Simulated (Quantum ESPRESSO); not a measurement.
## Germanium: band edges against volume

How do the gap and the masses of Germanium follow its volume? The cell was relaxed beforehand at this level; its volume lies 5.5 % over that of the starting entry.

Calculated with Quantum ESPRESSO 7.5; DFT PBE, scalar-relativistic, plane waves, PseudoDojo norm-conserving pseudopotentials, table sr-pbe-0.4.1-standard.

## (1) The starting structure

Symmetry: Fd-3m, No. 227, cubic system. The conventional cell has a = 5.759 Å, b = 5.759 Å, c = 5.759 Å, α = 90.00°, β = 90.00°, γ = 90.00°. Ge has 4 Ge at 2.49 Å nearest.

Coordinates:

```cif
data_structure
_symmetry_space_group_name_H-M 'Fd-3m:1'
_symmetry_Int_Tables_number 227
_cell_length_a 5.7592
_cell_length_b 5.7592
_cell_length_c 5.7592
_cell_angle_alpha 90.000
_cell_angle_beta 90.000
_cell_angle_gamma 90.000
_cell_volume 191.03
loop_
_atom_site_label
_atom_site_type_symbol
_atom_site_symmetry_multiplicity
_atom_site_Wyckoff_symbol
_atom_site_fract_x
_atom_site_fract_y
_atom_site_fract_z
_atom_site_occupancy
Ge1 Ge 8 a 0.50000 0.00000 0.50000 1
```

## (2) Ground state

The ground state of the cell from which the strained cells are made.

The input, scf.in:

```
 &control
    calculation='scf',
    prefix='x',
    outdir='./tmp',
    pseudo_dir='./pseudo',
    tprnfor=.true.,
    tstress=.true.,
 /
 &system
    ibrav=0,
    nat=2,
    ntyp=1,
    ecutwfc=78.0,
    occupations='smearing',
    smearing='mv',
    degauss=0.02,
 /
 &electrons
    conv_thr=1.0d-12,
    mixing_beta=0.7,
    electron_maxstep=100,
 /
ATOMIC_SPECIES
 Ge     72.6300  Ge.upf
CELL_PARAMETERS angstrom
     0.000000000    2.879622814    2.879622814
     2.879622814    0.000000000    2.879622814
     2.879622814    2.879622814    0.000000000
ATOMIC_POSITIONS crystal
 Ge     0.500000000   0.500000000   0.500000000
 Ge     0.750000000   0.750000000   0.750000000
K_POINTS automatic
 10 10 10 0 0 0
```

The run is started by

```bash
$ OMP_NUM_THREADS=1 mpirun -n 4 pw.x -nk 4 -in scf.in > scf.out
```

The log of the run:

```text
Program PWSCF v.7.5

     This program is part of the open-source Quantum ESPRESSO suite
     for quantum simulation of materials; please cite
         "P. Giannozzi et al., J. Phys.:Condens. Matter 21 395502 (2009);
         "P. Giannozzi et al., J. Phys.:Condens. Matter 29 465901 (2017);
         "P. Giannozzi et al., J. Chem. Phys. 152 154105 (2020);
     in publications or presentations arising from this work. More details at

[...]
Computing stress (Cartesian axis) and pressure

          total   stress  (Ry/bohr**3)                   (kbar)     P=        1.44
   0.00000976  -0.00000000  -0.00000000            1.44       -0.00       -0.00
  -0.00000000   0.00000976  -0.00000000           -0.00        1.44       -0.00
  -0.00000000  -0.00000000   0.00000976           -0.00       -0.00        1.44

     Writing all to output data dir ./tmp/x.save/ :
     XML data file, charge density, pseudopotentials, collected wavefunctions

   JOB DONE.
[key lines of the parts left out:]
!    total energy              =    -357.28532084 Ry
the Fermi energy is     8.7810 ev
convergence has been achieved in   9 iterations
```

Elapsed: 14 s, on 4 MPI ranks of Arm Neoverse V2, shared host; peak memory 0.09 GiB.

Numbers from this step:

| Item | Value |
| --- | --- |
| free energy | -4861.1144 eV |
| energy per atom | -2430.5572 eV |
| volume per atom | 23.88 Å³ |
| pressure | 0.144 GPa |
| gap on the ground-state mesh | 0 eV |

The run ends at a pressure of 0.14 GPa.

## (3) Cell, V/V0 = 1

The unstrained member of the series.

Changes to scf.in since step 2:

```diff
@@ -14,7 +14,7 @@
     occupations='smearing',
-    smearing='mv',
-    degauss=0.02,
+    smearing='gaussian',
+    degauss=0.001,
  /
  &electrons
-    conv_thr=1.0d-12,
+    conv_thr=1.0d-10,
     mixing_beta=0.7,
```

The log of the run:

```text
[banner, memory and clock lines left out]
Program PWSCF v.7.5

     Message from routine setup:
     using ibrav=0 with symmetry is DISCOURAGED, use correct ibrav instead

     G-vector sticks info

     bravais-lattice index     =            0
     lattice parameter (alat)  =       7.6957  a.u.
     unit-cell volume          =     322.2800 (a.u.)^3
     number of atoms/cell      =            2
     number of atomic types    =            1
[...]
Total force =     0.000000     Total SCF correction =     0.000000

     Computing stress (Cartesian axis) and pressure

          total   stress  (Ry/bohr**3)                   (kbar)     P=        1.02
   0.00000696  -0.00000000  -0.00000000            1.02       -0.00       -0.00
  -0.00000000   0.00000696  -0.00000000           -0.00        1.02       -0.00
  -0.00000000  -0.00000000   0.00000696           -0.00       -0.00        1.02

     XML data file, charge density, pseudopotentials, collected wavefunctions
[key lines of the parts left out:]
!    total energy              =    -357.28537078 Ry
the Fermi energy is     8.8167 ev
convergence has been achieved in   7 iterations
```

Wall time 11 s (4 MPI ranks); peak memory 0.08 GiB.

The pressure is 0.10 GPa.

The run ends at a pressure of 0.10 GPa.

## (4) Cell, V/V0 = 0.98

The volume is imposed; shape and ions relax where symmetry leaves them free.

The cell differs from the one that the last finished run ended in (a 4.072 → 4.045 Å, b 4.072 → 4.045 Å, c 4.072 → 4.045 Å).

Changes to scf.in since step 3:

```diff
@@ -25,5 +25,5 @@
 CELL_PARAMETERS angstrom
-     0.000000000    2.879622814    2.879622814
-     2.879622814    0.000000000    2.879622814
-     2.879622814    2.879622814    0.000000000
+     0.000000000    2.860295904    2.860295904
+     2.860295904    0.000000000    2.860295904
+     2.860295904    2.860295904    0.000000000
 ATOMIC_POSITIONS crystal
```

The log of the run:

```text
[banner, memory and clock lines left out]
Program PWSCF v.7.5

     Message from routine setup:
     using ibrav=0 with symmetry is DISCOURAGED, use correct ibrav instead

     G-vector sticks info

     bravais-lattice index     =            0
     lattice parameter (alat)  =       7.6441  a.u.
     unit-cell volume          =     315.8344 (a.u.)^3
     number of atoms/cell      =            2
     number of atomic types    =            1
[...]
Total force =     0.000000     Total SCF correction =     0.000000

     Computing stress (Cartesian axis) and pressure

          total   stress  (Ry/bohr**3)                   (kbar)     P=       13.77
   0.00009358  -0.00000000   0.00000000           13.77       -0.00        0.00
  -0.00000000   0.00009358   0.00000000           -0.00       13.77        0.00
   0.00000000   0.00000000   0.00009358            0.00        0.00       13.77

     XML data file, charge density, pseudopotentials, collected wavefunctions
[key lines of the parts left out:]
!    total energy              =    -357.28503965 Ry
the Fermi energy is     9.0930 ev
convergence has been achieved in   8 iterations
```

Elapsed: 12 s, on 4 MPI ranks; peak memory 0.16 GiB.

The pressure is 1.38 GPa.

The run ends at a pressure of 1.38 GPa.

## (5) Cell, V/V0 = 1.02

The cell differs from the one that the last finished run ended in (a 4.045 → 4.099 Å, b 4.045 → 4.099 Å, c 4.045 → 4.099 Å).

Changes to scf.in since step 4:

```diff
@@ -25,5 +25,5 @@
 CELL_PARAMETERS angstrom
-     0.000000000    2.860295904    2.860295904
-     2.860295904    0.000000000    2.860295904
-     2.860295904    2.860295904    0.000000000
+     0.000000000    2.898693720    2.898693720
+     2.898693720    0.000000000    2.898693720
+     2.898693720    2.898693720    0.000000000
 ATOMIC_POSITIONS crystal
```

The log of the run:

```text
[banner, memory and clock lines left out]
Program PWSCF v.7.5

     Message from routine setup:
     using ibrav=0 with symmetry is DISCOURAGED, use correct ibrav instead

     G-vector sticks info

     bravais-lattice index     =            0
     lattice parameter (alat)  =       7.7467  a.u.
     unit-cell volume          =     328.7256 (a.u.)^3
     number of atoms/cell      =            2
     number of atomic types    =            1
[...]
Total force =     0.000000     Total SCF correction =     0.000000

     Computing stress (Cartesian axis) and pressure

          total   stress  (Ry/bohr**3)                   (kbar)     P=      -10.01
  -0.00006804  -0.00000000  -0.00000000          -10.01       -0.00       -0.00
  -0.00000000  -0.00006804  -0.00000000           -0.00      -10.01       -0.00
  -0.00000000  -0.00000000  -0.00006804           -0.00       -0.00      -10.01

     XML data file, charge density, pseudopotentials, collected wavefunctions
[key lines of the parts left out:]
!    total energy              =    -357.28518222 Ry
the Fermi energy is     8.5177 ev
convergence has been achieved in   7 iterations
```

Elapsed: 12 s, on 4 MPI ranks; peak memory 0.16 GiB.

The pressure is -1.00 GPa.

The run ends at a pressure of -1.00 GPa.

## (6) Cell, V/V0 = 0.96

The cell differs from the one that the last finished run ended in (a 4.099 → 4.017 Å, b 4.099 → 4.017 Å, c 4.099 → 4.017 Å).

Changes to scf.in since step 5:

```diff
@@ -25,5 +25,5 @@
 CELL_PARAMETERS angstrom
-     0.000000000    2.898693720    2.898693720
-     2.898693720    0.000000000    2.898693720
-     2.898693720    2.898693720    0.000000000
+     0.000000000    2.840704221    2.840704221
+     2.840704221    0.000000000    2.840704221
+     2.840704221    2.840704221    0.000000000
 ATOMIC_POSITIONS crystal
```

The log of the run:

```text
[banner, memory and clock lines left out]
Program PWSCF v.7.5

     Message from routine setup:
     using ibrav=0 with symmetry is DISCOURAGED, use correct ibrav instead

     G-vector sticks info

     bravais-lattice index     =            0
     lattice parameter (alat)  =       7.5917  a.u.
     unit-cell volume          =     309.3888 (a.u.)^3
     number of atoms/cell      =            2
     number of atomic types    =            1
[...]
Total force =     0.000000     Total SCF correction =     0.000000

     Computing stress (Cartesian axis) and pressure

          total   stress  (Ry/bohr**3)                   (kbar)     P=       28.12
   0.00019113  -0.00000000  -0.00000000           28.12       -0.00       -0.00
  -0.00000000   0.00019113  -0.00000000           -0.00       28.12       -0.00
  -0.00000000  -0.00000000   0.00019113           -0.00       -0.00       28.12

     XML data file, charge density, pseudopotentials, collected wavefunctions
[key lines of the parts left out:]
!    total energy              =    -357.28411462 Ry
the Fermi energy is     9.3806 ev
convergence has been achieved in   8 iterations
```

Elapsed: 12 s, on 4 MPI ranks; peak memory 0.16 GiB.

The pressure is 2.81 GPa.

The run ends at a pressure of 2.81 GPa.

## (7) Cell, V/V0 = 1.04

The cell differs from the one that the last finished run ended in (a 4.017 → 4.126 Å, b 4.017 → 4.126 Å, c 4.017 → 4.126 Å).

Changes to scf.in since step 6:

```diff
@@ -25,5 +25,5 @@
 CELL_PARAMETERS angstrom
-     0.000000000    2.840704221    2.840704221
-     2.840704221    0.000000000    2.840704221
-     2.840704221    2.840704221    0.000000000
+     0.000000000    2.917516933    2.917516933
+     2.917516933    0.000000000    2.917516933
+     2.917516933    2.917516933    0.000000000
 ATOMIC_POSITIONS crystal
```

The log of the run:

```text
[banner, memory and clock lines left out]
Program PWSCF v.7.5

     Message from routine setup:
     using ibrav=0 with symmetry is DISCOURAGED, use correct ibrav instead

     G-vector sticks info

     bravais-lattice index     =            0
     lattice parameter (alat)  =       7.7970  a.u.
     unit-cell volume          =     335.1712 (a.u.)^3
     number of atoms/cell      =            2
     number of atomic types    =            1
[...]
Total force =     0.000000     Total SCF correction =     0.000000

     Computing stress (Cartesian axis) and pressure

          total   stress  (Ry/bohr**3)                   (kbar)     P=      -20.15
  -0.00013700   0.00000000   0.00000000          -20.15        0.00        0.00
   0.00000000  -0.00013700   0.00000000            0.00      -20.15        0.00
   0.00000000   0.00000000  -0.00013700            0.00        0.00      -20.15

     XML data file, charge density, pseudopotentials, collected wavefunctions
[key lines of the parts left out:]
!    total energy              =    -357.28452883 Ry
the Fermi energy is     8.2111 ev
convergence has been achieved in   7 iterations
```

Elapsed: 11 s, on 4 MPI ranks; peak memory 0.16 GiB.

The pressure is -2.01 GPa.

The run ends at a pressure of -2.01 GPa.

## (8) Cell, V/V0 = 0.94

The cell differs from the one that the last finished run ended in (a 4.126 → 3.989 Å, b 4.126 → 3.989 Å, c 4.126 → 3.989 Å).

Changes to scf.in since step 7:

```diff
@@ -25,5 +25,5 @@
 CELL_PARAMETERS angstrom
-     0.000000000    2.917516933    2.917516933
-     2.917516933    0.000000000    2.917516933
-     2.917516933    2.917516933    0.000000000
+     0.000000000    2.820838507    2.820838507
+     2.820838507    0.000000000    2.820838507
+     2.820838507    2.820838507    0.000000000
 ATOMIC_POSITIONS crystal
```

The log of the run:

```text
[banner, memory and clock lines left out]
Program PWSCF v.7.5

     Message from routine setup:
     using ibrav=0 with symmetry is DISCOURAGED, use correct ibrav instead

     G-vector sticks info

     bravais-lattice index     =            0
     lattice parameter (alat)  =       7.5386  a.u.
     unit-cell volume          =     302.9432 (a.u.)^3
     number of atoms/cell      =            2
     number of atomic types    =            1
[...]
Total force =     0.000000     Total SCF correction =     0.000000

     Computing stress (Cartesian axis) and pressure

          total   stress  (Ry/bohr**3)                   (kbar)     P=       43.57
   0.00029616   0.00000000   0.00000000           43.57        0.00        0.00
   0.00000000   0.00029616   0.00000000            0.00       43.57        0.00
   0.00000000   0.00000000   0.00029616            0.00        0.00       43.57

     XML data file, charge density, pseudopotentials, collected wavefunctions
[key lines of the parts left out:]
!    total energy              =    -357.28253722 Ry
the Fermi energy is     9.7332 ev
convergence has been achieved in   8 iterations
```

It took 12 s on 4 MPI ranks; peak memory 0.16 GiB; 49 s of CPU time.

The pressure is 4.36 GPa.

The run ends at a pressure of 4.36 GPa.

## (9) Band edges, V/V0 = 0.94

Central differences along 13 directions give the curvature at each extremum. Two step lengths are used, which the caption names.

The input, bands.in:

```
 &control
  verbosity = 'high'
    calculation='bands',
    prefix='x',
    outdir='./tmp',
    pseudo_dir='./pseudo',
 /
 &system
  nbnd = 22
    ibrav=0,
    nat=2,
    ntyp=1,
    ecutwfc=78.0,
    occupations='smearing',
    smearing='gaussian',
    degauss=0.001,
 /
 &electrons
  diago_full_acc = .true.
  diago_thr_init = 1.0d-9
    conv_thr=1.0d-10,
    mixing_beta=0.7,
    electron_maxstep=100,
 /
ATOMIC_SPECIES
 Ge     72.6300  Ge.upf
CELL_PARAMETERS angstrom
     0.000000000    2.820838507    2.820838507
     2.820838507    0.000000000    2.820838507
     2.820838507    2.820838507    0.000000000
ATOMIC_POSITIONS crystal
 Ge     0.500000000   0.500000000   0.500000000
 Ge     0.750000000   0.750000000   0.750000000
K_POINTS crystal
 212
   0.000000000  0.000000000  0.000000000 1
   0.000000000  0.003591603  0.003591603 1
   0.003591603  0.000000000  0.003591603 1
   0.003591603  0.003591603  0.000000000 1
   0.002539647  0.002539647  0.005079294 1
  -0.002539647  0.002539647  0.000000000 1
   0.002539647  0.005079294  0.002539647 1
  -0.002539647  0.000000000  0.002539647 1
      [... 204 more points cut here ...]
```

The run is started by

```bash
$ OMP_NUM_THREADS=1 mpirun -n 4 pw.x -nk 4 -in bands.in > bands.out
```

The log of the run:

```text
[banner, memory and clock lines left out]
Program PWSCF v.7.5

     Atomic positions and unit cell read from directory:
     ./tmp/x.save/

     Message from routine setup:
     using ibrav=0 with symmetry is DISCOURAGED, use correct ibrav instead

     G-vector sticks info

     bravais-lattice index     =            0
     lattice parameter (alat)  =       7.5386  a.u.
     unit-cell volume          =     302.9432 (a.u.)^3
     number of atoms/cell      =            2
     number of atomic types    =            1
     number of electrons       =        28.00
[...]
k =-0.0000 0.0051 0.0000 (  3527 PWs)   bands (ev):

[...]
12.2355  12.2355  16.1346  19.1290  19.1341  20.5122

          k = 0.0000-0.0000 0.0051 (  3527 PWs)   bands (ev):

[...]
12.2355  12.2355  16.1346  19.1290  19.1341  20.5122

     [... levels at further points cut ...]
          k = 0.0110-0.0110-0.0110 (  3521 PWs)   bands (ev):

   -15.2021 -15.2021 -15.2019 -15.1662 -15.1662 -14.9514 -14.9514 -14.9511
   -14.9376 -14.9376  -3.1581   9.4544   9.6700   9.6700   9.9900  12.2428
    12.2428  12.2453  16.1504  19.1016  19.1016  20.4937

     XML data file, pseudopotentials, collected wavefunctions
```

The job ended after 37 s (4 MPI ranks; peak memory 0.16 GiB).

Principal masses from central differences at 0.008 and 0.03 1/Å; none where several bands meet, where no mass tensor could be fitted or where the gap at the point is too small for a parabola; 0.04 and 0.08 1/Å away from Γ, extrapolated to zero step, since the plane-wave count jumps with k. Band extrema:

| band | point | k1 | k2 | k3 | valleys in the zone | degeneracy | E - E_VBM (eV) | direct gap there (eV) | m1 (m_e) | m2 (m_e) | m3 (m_e) | DOS mass of one valley (m_e) | conductivity mass (m_e) | non-parabolicity (1/eV) |
| --- | --- | --- | --- | --- | --- | --- | --- | --- | --- | --- | --- | --- | --- | --- |
| conduction | Γ | 0 | 0 | 0 | 1 | 1 | 0.1104 | 0.1104 | - | - | - | - | - | - |
| conduction | L | 0 | 0 | -0.5 | 4 | 1 | 0.2082 | 1.625 | 0.0747 | 0.0747 | 1.56 | 0.206 | 0.109 | 0.42 |
| conduction | Γ-X 0.81 | 0 | 0.4046 | 0.4046 | 6 | 1 | 0.5493 | 3.495 | 0.185 | 0.185 | 0.923 | 0.316 | 0.253 | - |
| valence | Γ | 0 | 0 | 0 | 1 | 3 | 0 | 0.1104 | - | - | - | - | - | - |

The gap is 0.110 eV. Spin–orbit coupling, left out, would remix the top valence bands.

## (10) Cell, V/V0 = 1.06

The cell differs from the one that the last finished run ended in (a 3.989 → 4.152 Å, b 3.989 → 4.152 Å, c 3.989 → 4.152 Å).

Changes to scf.in since step 8:

```diff
@@ -25,5 +25,5 @@
 CELL_PARAMETERS angstrom
-     0.000000000    2.820838507    2.820838507
-     2.820838507    0.000000000    2.820838507
-     2.820838507    2.820838507    0.000000000
+     0.000000000    2.936100345    2.936100345
+     2.936100345    0.000000000    2.936100345
+     2.936100345    2.936100345    0.000000000
 ATOMIC_POSITIONS crystal
```

The run is started by

```bash
$ OMP_NUM_THREADS=1 mpirun -n 4 pw.x -nk 4 -in scf.in > scf.out
```

The log of the run:

```text
[banner, memory and clock lines left out]
Program PWSCF v.7.5

     Message from routine setup:
     using ibrav=0 with symmetry is DISCOURAGED, use correct ibrav instead

     G-vector sticks info

     bravais-lattice index     =            0
     lattice parameter (alat)  =       7.8467  a.u.
     unit-cell volume          =     341.6168 (a.u.)^3
     number of atoms/cell      =            2
     number of atomic types    =            1
[...]
Total force =     0.000000     Total SCF correction =     0.000000

     Computing stress (Cartesian axis) and pressure

          total   stress  (Ry/bohr**3)                   (kbar)     P=      -29.19
  -0.00019845  -0.00000000  -0.00000000          -29.19       -0.00       -0.00
  -0.00000000  -0.00019845  -0.00000000           -0.00      -29.19       -0.00
  -0.00000000  -0.00000000  -0.00019845           -0.00       -0.00      -29.19

     XML data file, charge density, pseudopotentials, collected wavefunctions
[key lines of the parts left out:]
!    total energy              =    -357.28345494 Ry
the Fermi energy is     7.9171 ev
convergence has been achieved in   7 iterations
```

Elapsed: 12 s, on 4 MPI ranks; peak memory 0.17 GiB; 46 s of CPU time.

The pressure is -2.92 GPa.

The run ends at a pressure of -2.92 GPa.

(Continued in part 2 of 2.)

[Launcher and loader lines and one remark on files are left out of these logs.]

[Logs are printed without paths, hosts, clocks, repeated set-up lines and the standing remarks that a program may print on its own settings, such as how far it seeks lower states.]

[Hosts, paths, dates, database ids (printed as entryN), source tags and the programs' standing remarks are cut or masked in the printed files.]
